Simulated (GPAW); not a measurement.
```
GaN (P6_3mc): one start, several treatments of the self-energy
1.0
     3.18000    0.00000    0.00000
    -1.59000    2.75396    0.00000
     0.00000    0.00000    5.16600
Ga N
2 2
Direct
  0.33333 0.66667 0.00000
  0.66667 0.33333 0.50000
  0.33333 0.66667 0.37500
  0.66667 0.33333 0.87500
# method: DFT, PBE, plane waves, PAW (and 1 further level or step)
# program: GPAW 26.7.0
# settings of one run: cutoff 600 eV, GPAW PAW setups 1.2.1 data release, 3×3×4 k-mesh, nbands 83
# cost: 4 runs, 60 s in all on 4 MPI ranks of Arm Neoverse V1, shared host (the runs of this entry)
# notes: The database entry behind the starting cell differs from later determinations by our own check (about 0.3 % short, ideal inner coordinate). The cell and positions come from the Crystallography Open Database and are kept as given unless a step says otherwise. Limits: no spin-orbit coupling. Bands and cutoff are finite, so the gap is not at the basis limit. The miss can reach some tenths of an eV and take either sign; the mesh is an error of its own. The 3×3×4 mesh is coarse for this cell, which bears on the long-range parts of exchange and screening.
# G0W0, Godby-Needs plasmon pole: 3.372 eV
# G0W0, full frequency, Hilbert transform: 3.394 eV
# G0W0, multipole: 3.382 eV
# known limits: not at the basis limit; no spin-orbit coupling; coarse k mesh
```

[Paths, hosts, dates, memory and timing lines, banners, echoed tables and standing remarks are left out of the program output.]

[Logs are printed without paths, hosts, clocks, repeated set-up lines and the standing remarks that a program may print on its own settings, such as how far it seeks lower states.]

[Runs of the session that timed out or met a known fault of the program may be left out.]

[Hosts, paths, dates, database ids (printed as entryN), source tags and the programs' standing remarks are cut or masked in the printed files.]
